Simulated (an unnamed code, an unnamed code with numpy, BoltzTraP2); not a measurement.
# AlN: electron mobility, acoustic against temperature, fitted and tested on a withheld row

System: AlN, 1 Al and 1 N in the cell, space group F-43m. Cell as run: a = 3.089, b = 3.089, c = 3.089 Å, angles 60.0, 60.0, 60.0°, 2 atoms. From the study “AlN: polar coupling, polarons and model mobilities”.

Method: DFT PBEsol, scalar-relativistic, plane waves, PAW (unnamed code). Settings shared by all rows: cutoff 420 eV. The relaxation-time mobilities include in-scattering, computed again from the inputs after a first pass without it. The continuum model cannot tell whether a carrier traps itself on a few atoms, as holes do in many halides and oxides. Two models stand side by side: the polaron model dresses the carrier and counts polar modes alone, while the relaxation-time model keeps the bare mass and adds acoustic and impurity scattering, so their mobilities need not agree. Hellwarth's formula also reads low where kT is well under the phonon energy, by about 3kT/2ħω. These are closed-form models on parabolic, isotropic bands, good for trends.

Models at n = N_ionised = 1e16 cm^-3; no intervalley or optical deformation scattering.

Results; the value marked ? is withheld:

| temperature (K) | electron mobility, acoustic (cm²/Vs) |
| --- | --- |
| 100 | 84100 |
| 150 | 45800 |
| 200 | ? |
| 300 | 16200 |
| 400 | 10500 |
| 500 | 7520 |
| 700 | 4540 |

Q: What electron mobility, acoustic should the row at temperature = 200 K hold? Fit a suitable law to the other rows.

**Law.** Phonon-limited mobilities often follow a power of the temperature over a limited range, a straight line of ln μ against ln T. Only rows from 200 K up are used. In symbols, ln μ = c0 + c1 ln T, with electron mobility, acoustic in cm²/Vs.

**Fit.** Least squares on 4 rows: the means are 6.11525 for ln T and 9.07447 for ln μ; the sums about the means are Sxx = 0.384441 and Sxy = -0.577026. So c1 = Sxy/Sxx = -1.5009 and c0 = 9.07447 − c1 × 6.11525 = 18.253.

| temperature (K) | ln T | ln μ | computed | fit | computed − fit |
| --- | --- | --- | --- | --- | --- |
| 300 | 5.7038 | 9.6928 | 16200 | 16190.3 | 9.7 |
| 400 | 5.9915 | 9.2591 | 10500 | 10512.9 | -12.9 |
| 500 | 6.2146 | 8.9253 | 7520 | 7521.4 | -1.4 |
| 700 | 6.5511 | 8.4207 | 4540 | 4539.0 | 1.0 |

The exponent is c1 = -1.5, so μ goes as T^-1.5 over this range. This recovers the T^(−3/2) law that the deformation-potential formula has built in.

**Prediction.** At temperature = 200 K, ln T = 5.2983, the fit gives ln μ = 10.3008, so the law predicts 29755.9 cm²/Vs. The computed value is 29700 cm²/Vs, 55.9 below the prediction (0.2 % of it). The row lies beyond the fitted rows, so this is an extrapolation.

Measured cost of this study's runs, whether or not they are used above (PBEsol, AlN, 2 atoms), all on 4 threads of Arm Neoverse V1, shared host:

| program | run | k-mesh | cutoff | dense mesh | runs | wall time |
| --- | --- | --- | --- | --- | --- | --- |
| unnamed code | SCF | 8×8×8 | 420 eV | – | 3 | 0.37 to 0.87 s each |
| unnamed code | SCF | 10×10×10 | 420 eV | – | 1 | 0.55 s |
| unnamed code | SCF, dense-mesh levels and bands, from a saved state | 10×10×10 | 420 eV | 24×24×24 | 1 | 2.3 s |
| unnamed code | SCF and states at listed k-points, from a saved state | 10×10×10 | 420 eV | – | 1 | 1.2 s |
| BoltzTraP2 | BoltzTraP2 interpolation and integration | – | – | 24×24×24 | 1 | 13 s |
| unnamed code | SCF and states at listed k-points | 8×8×8 | 420 eV | – | 4 | 0.55 to 0.76 s each |
| unnamed code | relaxation of atoms and states at listed k-points | 8×8×8 | 420 eV | – | 2 | 2.3 to 2.4 s each |
| unnamed code | DFPT phonons | 10×10×10 | 420 eV | – | 1 | 7.5 s |

[Hosts, paths, dates, database ids (printed as entryN), source tags and the programs' standing remarks are cut or masked in the printed files.]
